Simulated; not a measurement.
# Preparing Cs2PtBr6 (Fm-3m) as a host crystal, part 3 of 3

Before any defect goes in: Cs2PtBr6 (Fm-3m) at rest, and how it screens a charge.

Plane-wave PAW DFT, PBEsol; relaxation of the host's cell and atoms; PAW set soft_1 (the session's first sound run).

So far, mean electronic dielectric tensor: step 3 (dielectric tensors of the host) 4.04.

**5. Defect free supercell relaxed from displaced atoms**

This step: plane-wave PAW DFT, PBEsol; relaxation of the defect-free supercell from random displacements, a test of the host's stability; PAW set soft_1.

pristine.rattled/input.yaml reads:

```yaml
crystal:
  lattice:
    - [10.613656643, 0.0, 0.0]
    - [0.0, 10.613656643, 0.0]
    - [0.0, 0.0, 10.613656643]
  atoms:
    - { symbol: Cs, position: [0.25, 0.25, 0.75] }
    - { symbol: Cs, position: [0.25, 0.75, 0.25] }
    - { symbol: Cs, position: [0.75, 0.25, 0.25] }
    - { symbol: Cs, position: [0.75, 0.75, 0.75] }
    - { symbol: Cs, position: [0.25, 0.25, 0.25] }
    - { symbol: Cs, position: [0.25, 0.75, 0.75] }
    - { symbol: Cs, position: [0.75, 0.25, 0.75] }
    - { symbol: Cs, position: [0.75, 0.75, 0.25] }
    - { symbol: Pt, position: [0.0, 0.0, 0.0] }
    - { symbol: Pt, position: [0.0, 0.5, 0.5] }
    - { symbol: Pt, position: [0.5, 0.0, 0.5] }
    - { symbol: Pt, position: [0.5, 0.5, 0.0] }
    - { symbol: Br, position: [0.0, 0.2667189049, 0.5] }
    - { symbol: Br, position: [0.0, 0.7667189049, 0.0] }
    - { symbol: Br, position: [0.5, 0.2667189049, 0.0] }
    - { symbol: Br, position: [0.5, 0.7667189049, 0.5] }
    - { symbol: Br, position: [0.0, 0.0, 0.2332810951] }
    - { symbol: Br, position: [0.0, 0.5, 0.7332810951] }
    - { symbol: Br, position: [0.5, 0.0, 0.7332810951] }
    - { symbol: Br, position: [0.5, 0.5, 0.2332810951] }
    - { symbol: Br, position: [0.0, 0.0, 0.7667189049] }
    - { symbol: Br, position: [0.0, 0.5, 0.2667189049] }
    - { symbol: Br, position: [0.5, 0.0, 0.2667189049] }
    - { symbol: Br, position: [0.5, 0.5, 0.7667189049] }
    - { symbol: Br, position: [0.0, 0.2332810951, 0.0] }
    - { symbol: Br, position: [0.0, 0.7332810951, 0.5] }
    - { symbol: Br, position: [0.5, 0.2332810951, 0.5] }
    - { symbol: Br, position: [0.5, 0.7332810951, 0.0] }
    - { symbol: Br, position: [0.2667189049, 0.0, 0.5] }
    - { symbol: Br, position: [0.2667189049, 0.5, 0.0] }
    - { symbol: Br, position: [0.7667189049, 0.0, 0.0] }
    - { symbol: Br, position: [0.7667189049, 0.5, 0.5] }
    - { symbol: Br, position: [0.2332810951, 0.0, 0.0] }
    - { symbol: Br, position: [0.2332810951, 0.5, 0.5] }
    - { symbol: Br, position: [0.7332810951, 0.0, 0.5] }
    - { symbol: Br, position: [0.7332810951, 0.5, 0.0] }
basis:
  ecutwfc: 420
  xc_grid: 2
hamiltonian:
  xc: pbesol
  pseudopotentials: { kind: paw, paw: { folder: soft_1 }, xc_functional: pbe }
kpoints:
  mp_grid: { grid: [1, 1, 1] }
scf:
  occupations: { method: fermi_dirac, width: 0.01 }
  max_iter: 100
  lower_state_search: "off"
output:
  forces: true
relax:
  f_tol: 0.015
  max_steps: 120
  random_displacement: { amplitude: 0.06, seed: 7614 }
checkpoint:
  write: "../pristine.rattled.run"
  compress: false
  write_wavefunctions: false
  write_every: 100000
```

Started as:

```sh
$ dft run input.yaml --threads 4 --pin off --max-ram 17899MiB --backend cpu --events-out ev --progress --plain --runs-dir out
```

Numbers of over 12 decimals in the logs are rounded to 6 here.

What it wrote:

```text
[...]
Crystal: 36 atoms, lattice volume = 1195.625 Å³
Basis set: ecut = 420 eV, 23439 PW (Γ), exchange–correlation on 144×144×144 points (8 copies of the dense FFT grid, shifted against one another)
Bands: 192, of which v1, the nominal top of the filled ones, is band 156 counted from 1 (155 counted from 0)
Symmetry: 1 space group operations
k-points: 1
[...]
SCF iter   1: F=—  HF=-159958.726834 eV  |F-HF|=—  |Δ(HF+E_count)|=         —  Δρ=4.61e-2  dr2=4.78e1  ethr=3.10e-3  ⟨swp⟩=6.0  Hψ=726  notcnv=0  defer=22
[...]
SCF iter   8: F=-159941.788148 eV  HF=-159941.788148 eV  |F-HF|=2.69e-7  |Δ(HF+E_count)|=   3.05e-5  Δρ=6.67e-6  dr2=1.01e-6  ethr=1.80e-9  ⟨swp⟩=4.0  Hψ=622  notcnv=0
SCF 1 converged in 8 iterations: F = -159941.788148 eV  dr2 = 1.01e-6
[...]
relax step   1: F+E_penalty+E_count = -159941.78814792 eV  Δ(F+E_penalty+E_count) = +0.000e0 eV  max|allowed force component| = 1.172e0 eV/Å  Δτ_max = 0.0000 Å  (8 SCF iters, dr2 threshold 5.63e-6 eV, accepted)
[...]
relax step   2: F+E_penalty+E_count = -159942.03089257 eV  Δ(F+E_penalty+E_count) = -2.427e-1 eV  max|allowed force component| = 4.521e-1 eV/Å  Δτ_max = 0.1322 Å  (6 SCF iters, dr2 threshold 8.58e-5 eV, accepted)
relax step   3: F+E_penalty+E_count = -159942.13989030 eV  Δ(F+E_penalty+E_count) = -1.090e-1 eV  max|allowed force component| = 1.022e-2 eV/Å  Δτ_max = 0.0795 Å  (6 SCF iters, dr2 threshold 1.28e-5 eV, accepted)
[...]
SCF iter   4: F=-159942.139891 eV  HF=-159942.139891 eV  |F-HF|=6.40e-10  |Δ(HF+E_count)|=   1.38e-8  Δρ=1.29e-6  dr2=2.68e-8  ethr=3.21e-11  ⟨swp⟩=3.0  Hψ=791  notcnv=0
SCF 4 converged in 4 iterations: F = -159942.139891 eV  dr2 = 2.68e-8
relax step   4: F+E_penalty+E_count = -159942.13989143 eV  Δ(F+E_penalty+E_count) = -1.134e-6 eV  max|allowed force component| = 1.006e-2 eV/Å  Δτ_max = 0.0000 Å  (4 SCF iters, accepted)
SCF converged after 4 iterations
Free energy (F): -159942.139891 eV
[...]
Internal energy: -159942.139891 eV  (E = F + TS)
E sigma→0 (E₀):  -159942.139891 eV
Fermi energy:    4.223451 eV
[...]
--- Forces (eV/Å), atoms counted from 1 ---
  atom   1  Cs    -0.00845996    -0.00532072     0.00274787
  atom   2  Cs     0.00143009    -0.00384877    -0.00161589
  atom   3  Cs    -0.00501257    -0.00121882    -0.01005553
  atom   4  Cs     0.00361560    -0.00059353    -0.00611850
  atom   5  Cs    -0.00709560    -0.00461837    -0.00163684
  atom   6  Cs     0.00554106    -0.00271574     0.00533907
  atom   7  Cs    -0.00237426     0.00440325    -0.00122221
  atom   8  Cs     0.00316127     0.00358630     0.00864605
  atom   9  Pt    -0.00071623    -0.00051790    -0.00368615
  atom  10  Pt     0.00106184    -0.00031822     0.00366661
  atom  11  Pt    -0.00415133     0.00585942     0.00326210
  atom  12  Pt     0.00298228     0.00089958     0.00353599
  atom  13  Br    -0.00083738     0.00077766    -0.00062413
  atom  14  Br    -0.00063949     0.00248712    -0.00283141
  atom  15  Br    -0.00377356    -0.00818140     0.00324124
  atom  16  Br    -0.00524552    -0.00443876     0.00393867
  atom  17  Br     0.00402160     0.00237803     0.00072572
  atom  18  Br    -0.00093086    -0.00087635     0.00614771
  atom  19  Br     0.00254941     0.00478948    -0.00253362
  atom  20  Br     0.00065317     0.00453260    -0.00287306
  atom  21  Br    -0.00210794     0.00131616    -0.00362729
  atom  22  Br     0.00689734     0.00366914     0.00019996
  atom  23  Br    -0.00032655    -0.00295545     0.00041607
  atom  24  Br    -0.00163433    -0.00159783    -0.00040436
  atom  25  Br     0.00157040     0.00303822     0.00071712
  atom  26  Br     0.00237158     0.00031667     0.00146375
  atom  27  Br     0.00594715    -0.00447772    -0.00554599
  atom  28  Br     0.00074850    -0.00369061    -0.00299499
  atom  29  Br    -0.00382028     0.00279959    -0.00197672
  atom  30  Br    -0.00478395     0.00459271     0.00181058
  atom  31  Br     0.00067957     0.00034868     0.00413232
  atom  32  Br     0.00190664     0.00379512     0.00042450
  atom  33  Br     0.00511014     0.00177063    -0.00335376
  atom  34  Br     0.00593698     0.00157410     0.00255701
  atom  35  Br    -0.00144694    -0.00404275     0.00047428
  atom  36  Br    -0.00283770    -0.00349804    -0.00236111
  max |Σ_I F_I| component: 2.35e-5 eV/Å
--- Relaxed structure (4 steps of the walk, 4 accepted, 0 SCFs on fresh bases) ---
  F+E_penalty+E_count = -159942.13989143 eV   max|allowed force component| = 1.006e-2 eV/Å
  atoms:
    - { symbol: Cs, position: [0.250911, 0.250759, 0.751210] }
    - { symbol: Cs, position: [0.249606, 0.750585, 0.251215] }
    - { symbol: Cs, position: [0.750466, 0.250414, 0.252069] }
    - { symbol: Cs, position: [0.749867, 0.750472, 0.751492] }
    - { symbol: Cs, position: [0.250643, 0.250642, 0.251262] }
    - { symbol: Cs, position: [0.249401, 0.750403, 0.750412] }
    - { symbol: Cs, position: [0.750702, 0.250006, 0.751492] }
    - { symbol: Cs, position: [0.749445, 0.750155, 0.250219] }
    - { symbol: Pt, position: [1.8089334403923503e-5, 0.000113, 0.001435] }
    - { symbol: Pt, position: [-0.000436, 0.500101, 0.500703] }
    - { symbol: Pt, position: [0.500291, 0.000458, 0.501272] }
    - { symbol: Pt, position: [0.500222, 0.500667, 0.001036] }
    - { symbol: Br, position: [0.001847, 0.267542, 0.501381] }
    - { symbol: Br, position: [0.001060, 0.767525, 0.001562] }
    - { symbol: Br, position: [0.502067, 0.268195, -0.000911] }
    - { symbol: Br, position: [0.502291, 0.767979, 0.498773] }
    - { symbol: Br, position: [-0.001397, 0.000212, 0.233967] }
    - { symbol: Br, position: [0.000222, 0.500642, 0.733218] }
    - { symbol: Br, position: [0.499204, -0.002061, 0.733843] }
    - { symbol: Br, position: [0.500022, 0.498524, 0.233620] }
    - { symbol: Br, position: [0.001450, 3.3508566508920766e-5, 0.768893] }
    - { symbol: Br, position: [-0.001079, 0.499560, 0.268155] }
    - { symbol: Br, position: [0.501138, 0.002869, 0.268727] }
    - { symbol: Br, position: [0.500421, 0.502643, 0.768495] }
    - { symbol: Br, position: [-0.000900, 0.232635, 0.001293] }
    - { symbol: Br, position: [-0.002561, 0.732647, 0.500185] }
    - { symbol: Br, position: [0.498262, 0.233057, 0.503824] }
    - { symbol: Br, position: [0.498346, 0.733247, 0.002991] }
    - { symbol: Br, position: [0.267756, -0.001439, 0.500386] }
    - { symbol: Br, position: [0.267714, 0.498921, 0.000852] }
    - { symbol: Br, position: [0.767448, -0.000780, 6.604407670598185e-6] }
    - { symbol: Br, position: [0.767019, 0.498110, 0.501391] }
    - { symbol: Br, position: [0.232521, 0.001122, 0.002711] }
    - { symbol: Br, position: [0.232089, 0.502063, 0.500150] }
    - { symbol: Br, position: [0.732833, 0.002377, 0.502179] }
    - { symbol: Br, position: [0.732801, 0.502215, 0.001260] }
```

The job ended after 10 s (4 threads of Intel Xeon Platinum 8488C (Sapphire Rapids), shared host; peak memory 1.2 GiB).

Relaxation path:

```csv
step,energy less that of the first step (eV),largest force component (eV/Å)
1,0.0000,1.1716
2,-0.2427,0.4521
3,-0.3517,0.0102
4,-0.3517,0.0101
```

The atoms that moved most (Å, from the sites as typed, ahead of the random displacement, the mean shift of all atoms taken out):

```csv
atom,dx,dy,dz,length
Br16,0.024,0.010,-0.025,0.036
Br27,-0.019,-0.006,0.029,0.035
Br15,0.021,0.012,-0.022,0.033
Br26,-0.028,-0.010,-0.010,0.031
Br23,0.012,0.027,0.009,0.031
Br19,-0.009,-0.026,-0.006,0.028
Br28,-0.018,-0.004,0.020,0.027
Br24,0.004,0.024,0.007,0.026
```

Final coordinates:

```xyz
36
Lattice="10.6137 0.0000 0.0000 0.0000 10.6137 0.0000 0.0000 0.0000 10.6137" Properties=species:S:1:pos:R:3 pbc="T T T"
Cs    2.6631    2.6615    7.9731
Cs    2.6492    7.9665    2.6663
Cs    7.9652    2.6578    2.6754
Cs    7.9588    7.9652    7.9761
Cs    2.6602    2.6602    2.6668
Cs    2.6471    7.9645    7.9646
Cs    7.9677    2.6535    7.9761
Cs    7.9544    7.9619    2.6557
Pt    0.0002    0.0012    0.0152
Pt   -0.0046    5.3079    5.3143
Pt    5.3099    0.0049    5.3203
Pt    5.3092    5.3139    0.0110
Br    0.0196    2.8396    5.3215
Br    0.0113    8.1463    0.0166
Br    5.3288    2.8465   -0.0097
Br    5.3311    8.1511    5.2938
Br   -0.0148    0.0022    2.4832
Br    0.0024    5.3136    7.7821
Br    5.2984   -0.0219    7.7888
Br    5.3071    5.2912    2.4796
Br    0.0154    0.0004    8.1608
Br   -0.0115    5.3022    2.8461
Br    5.3189    0.0305    2.8522
Br    5.3113    5.3349    8.1565
Br   -0.0096    2.4691    0.0137
Br   -0.0272    7.7761    5.3088
Br    5.2884    2.4736    5.3474
Br    5.2893    7.7824    0.0317
Br    2.8419   -0.0153    5.3109
Br    2.8414    5.2954    0.0090
Br    8.1454   -0.0083    0.0001
Br    8.1409    5.2868    5.3216
Br    2.4679    0.0119    0.0288
Br    2.4633    5.3287    5.3084
Br    7.7780    0.0252    5.3300
Br    7.7777    5.3303    0.0134
```

The relaxation ends 9.8 meV an atom lower than the displaced start, with a largest force component of 0.010 eV/Å.

**6. Host on a dense mesh**

This step: plane-wave PAW DFT, PBEsol; single point of the defect-free host, a test of the k-point sampling; PAW set soft_1.

System of this step: Cs2PtBr6 (Fm-3m). Symmetry: Fm-3m, No. 225, cubic system. The conventional cell has a = 10.614 Å, b = 10.614 Å, c = 10.614 Å, α = 90.00°, β = 90.00°, γ = 90.00°. Nearest to Cs lie 12 Br at 3.76 Å. Pt has 6 Br at 2.48 Å nearest. Nearest to Br lie 1 Pt at 2.48 Å and 4 Cs at 3.76 Å. Farther neighbours and most contacts between anions are not listed.

dense/input.yaml reads:

```yaml
crystal:
  lattice:
    - [0.0, 5.3068283215, 5.3068283215]
    - [5.3068283215, 0.0, 5.3068283215]
    - [5.3068283215, 5.3068283215, 0.0]
  atoms:
    - { symbol: Cs, position: [0.75, 0.75, 0.75] }
    - { symbol: Cs, position: [0.25, 0.25, 0.25] }
    - { symbol: Pt, position: [0.0, 0.0, 0.0] }
    - { symbol: Br, position: [0.7667189049, 0.2332810951, 0.7667189049] }
    - { symbol: Br, position: [0.2332810951, 0.2332810951, 0.7667189049] }
    - { symbol: Br, position: [0.7667189049, 0.7667189049, 0.2332810951] }
    - { symbol: Br, position: [0.2332810951, 0.7667189049, 0.2332810951] }
    - { symbol: Br, position: [0.2332810951, 0.7667189049, 0.7667189049] }
    - { symbol: Br, position: [0.7667189049, 0.2332810951, 0.2332810951] }
basis:
  ecutwfc: 420
  xc_grid: 2
hamiltonian:
  xc: pbesol
  pseudopotentials: { kind: paw, paw: { folder: soft_1 }, xc_functional: pbe }
kpoints:
  mp_grid: { grid: [5, 5, 5] }
scf:
  occupations: { method: fermi_dirac, width: 0.01 }
  max_iter: 100
  lower_state_search: "off"
checkpoint:
  write: "../dense.run"
  compress: false
  write_wavefunctions: false
  write_every: 100000
```

What it wrote:

```text
[...]
Crystal: 9 atoms, lattice volume = 298.906 Å³
Basis set: ecut = 420 eV, 5817 PW (Γ), exchange–correlation on 108×108×108 points (8 copies of the dense FFT grid, shifted against one another)
Bands: 48, of which v1, the nominal top of the filled ones, is band 39 counted from 1 (38 counted from 0)
Symmetry: 48 space group operations
[...]
k-points: 10 of 125
[...]
SCF iter   1: F=—  HF=-39989.980258 eV  |F-HF|=—  |Δ(HF+E_count)|=         —  Δρ=4.57e-2  dr2=1.18e1  ethr=3.10e-3  ⟨swp⟩=9.4  Hψ=2217  notcnv=0  defer=1
[...]
SCF iter   9: F=-39985.752705 eV  HF=-39985.752705 eV  |F-HF|=2.02e-8  |Δ(HF+E_count)|=   6.08e-7  Δρ=1.40e-6  dr2=6.67e-9  ethr=1.28e-10  ⟨swp⟩=3.0  Hψ=952  notcnv=0
SCF 1 converged in 9 iterations: F = -39985.752705 eV  dr2 = 6.67e-9
[...]
SCF converged after 9 iterations
Free energy (F): -39985.752705 eV
[...]
Internal energy: -39985.752705 eV  (E = F + TS)
E sigma→0 (E₀):  -39985.752705 eV
Fermi energy:    4.233588 eV
[...]
```

Run time: 1.9 s. Hardware: 4 threads; peak memory 0.86 GiB; 6.9 s of CPU time.

**7. Defect free supercell at the zone centre**

The supercell is run at the zone centre, to see how far that sampling misses the dense mesh.

System of this step: Cs2PtBr6 (Fm-3m). It takes space group Fm-3m (No. 225, cubic). Conventional cell: a = 10.614 Å, b = 10.614 Å, c = 10.614 Å, α = 90.00°, β = 90.00°, γ = 90.00°. Cs has 12 Br at 3.76 Å nearest. Pt has 6 Br at 2.48 Å nearest. Br has 1 Pt at 2.48 Å and 4 Cs at 3.76 Å nearest. Farther neighbours and most contacts between anions are not listed.

pristine.sampling_gamma/input.yaml, as its differences from pristine.rattled/input.yaml of step 5:

```diff
@@ -54,10 +54,4 @@
   lower_state_search: "off"
-output:
-  forces: true
-relax:
-  f_tol: 0.015
-  max_steps: 120
-  random_displacement: { amplitude: 0.06, seed: 7614 }
 checkpoint:
-  write: "../pristine.rattled.run"
+  write: "../pristine.sampling_gamma.run"
   compress: false
```

What it wrote:

```text
[...]
Crystal: 36 atoms, lattice volume = 1195.625 Å³
Basis set: ecut = 420 eV, 23439 PW (Γ), exchange–correlation on 144×144×144 points (8 copies of the dense FFT grid, shifted against one another)
Bands: 192, of which v1, the nominal top of the filled ones, is band 156 counted from 1 (155 counted from 0)
Symmetry: 192 space group operations
[...]
k-points: 1
[...]
SCF iter   1: F=—  HF=-159959.013459 eV  |F-HF|=—  |Δ(HF+E_count)|=         —  Δρ=4.60e-2  dr2=4.77e1  ethr=3.10e-3  ⟨swp⟩=6.0  Hψ=723  notcnv=0  defer=13
[...]
SCF iter   9: F=-159942.132081 eV  HF=-159942.132081 eV  |F-HF|=3.17e-8  |Δ(HF+E_count)|=   8.36e-7  Δρ=1.51e-6  dr2=3.08e-8  ethr=3.21e-11  ⟨swp⟩=3.0  Hψ=424  notcnv=0
SCF 1 converged in 9 iterations: F = -159942.132081 eV  dr2 = 3.08e-8
[...]
SCF converged after 9 iterations
Free energy (F): -159942.132081 eV
[...]
Internal energy: -159942.132081 eV  (E = F + TS)
E sigma→0 (E₀):  -159942.132081 eV
Fermi energy:    4.198547 eV
[...]
```

The job ended after 3.3 s (4 threads; peak memory 1.1 GiB; 11 s of CPU time).

**8. Defect free supercell at the quarter point**

The supercell is run at one point off the zone centre, to see how far that sampling misses the dense mesh.

pristine.sampling_quarter/input.yaml, as its differences from pristine.sampling_gamma/input.yaml of step 7:

```diff
@@ -49,3 +49,3 @@
 kpoints:
-  mp_grid: { grid: [1, 1, 1] }
+  mp_grid: { grid: [1, 1, 1], shift: [0.25, 0.25, 0.25] }
 scf:
@@ -55,3 +55,3 @@
 checkpoint:
-  write: "../pristine.sampling_gamma.run"
+  write: "../pristine.sampling_quarter.run"
   compress: false
```

What it wrote:

```text
[...]
Crystal: 36 atoms, lattice volume = 1195.625 Å³
Basis set: ecut = 420 eV, 23439 PW (Γ), exchange–correlation on 144×144×144 points (8 copies of the dense FFT grid, shifted against one another)
Bands: 192, of which v1, the nominal top of the filled ones, is band 156 counted from 1 (155 counted from 0)
Symmetry: 48 space group operations
k-points: 1
[...]
SCF iter   1: F=—  HF=-159959.936862 eV  |F-HF|=—  |Δ(HF+E_count)|=         —  Δρ=4.57e-2  dr2=4.78e1  ethr=3.10e-3  ⟨swp⟩=9.0  Hψ=890  notcnv=0  defer=8
[...]
SCF iter   9: F=-159943.015326 eV  HF=-159943.015326 eV  |F-HF|=8.67e-8  |Δ(HF+E_count)|=   2.11e-6  Δρ=1.54e-6  dr2=3.01e-8  ethr=3.21e-11  ⟨swp⟩=3.0  Hψ=424  notcnv=0
SCF 1 converged in 9 iterations: F = -159943.015326 eV  dr2 = 3.01e-8
[...]
SCF converged after 9 iterations
Free energy (F): -159943.015326 eV
[...]
Internal energy: -159943.015326 eV  (E = F + TS)
E sigma→0 (E₀):  -159943.015326 eV
Fermi energy:    4.306934 eV
[...]
```

It took 3 s on 4 threads; peak memory 1.6 GiB; 10 s of CPU time.

**9. Results**

```yaml
primitive_cell_vectors_lengths: 7.505, 7.505, 7.505 Å
electronic_dielectric_constant: 4.04
static_dielectric_constant: 6.51
gap_on_the_k_mesh_of_the_response_run_pbesol: 1.26 eV
supercell_relaxed_in_its_symmetry_less_the_displaced_and_relaxed_one: -0.001 eV
energy_an_atom_at_the_zone_centre_alone_less_that_on_the_dense_mesh: 0.024 eV
energy_an_atom_at_one_point_at_less_that_on_the_dense_mesh: 0.000 eV
```

In words: Step 4: From the first step to the last the energy fell by 0.009 eV, and the largest move was 0.008 Å (Br18 and 23 other atoms alike). Step 5: The energy fell by 0.352 eV from the randomly displaced start; against the sites as typed, Br16 ends farthest off, by 0.04 Å, once the mean shift is taken out. The displaced cell ends within 0.01 eV of the symmetric one relaxed in its symmetry, so no lower structure shows in this supercell. The k-mesh can miss the band edges, so this gap is an upper bound at this level. All at zero temperature.

[Logs are printed without paths, hosts, clocks, repeated set-up lines and the standing remarks that a program may print on its own settings, such as how far it seeks lower states.]

[Hosts, paths, dates, database ids (printed as entryN), source tags and the programs' standing remarks are cut or masked in the printed files.]

[Runs of the host that timed out are not shown.]

[For some hosts the program warned that the k-mesh of the response run may be too coarse for force constants and the static dielectric constant; such warnings are not always shown.]
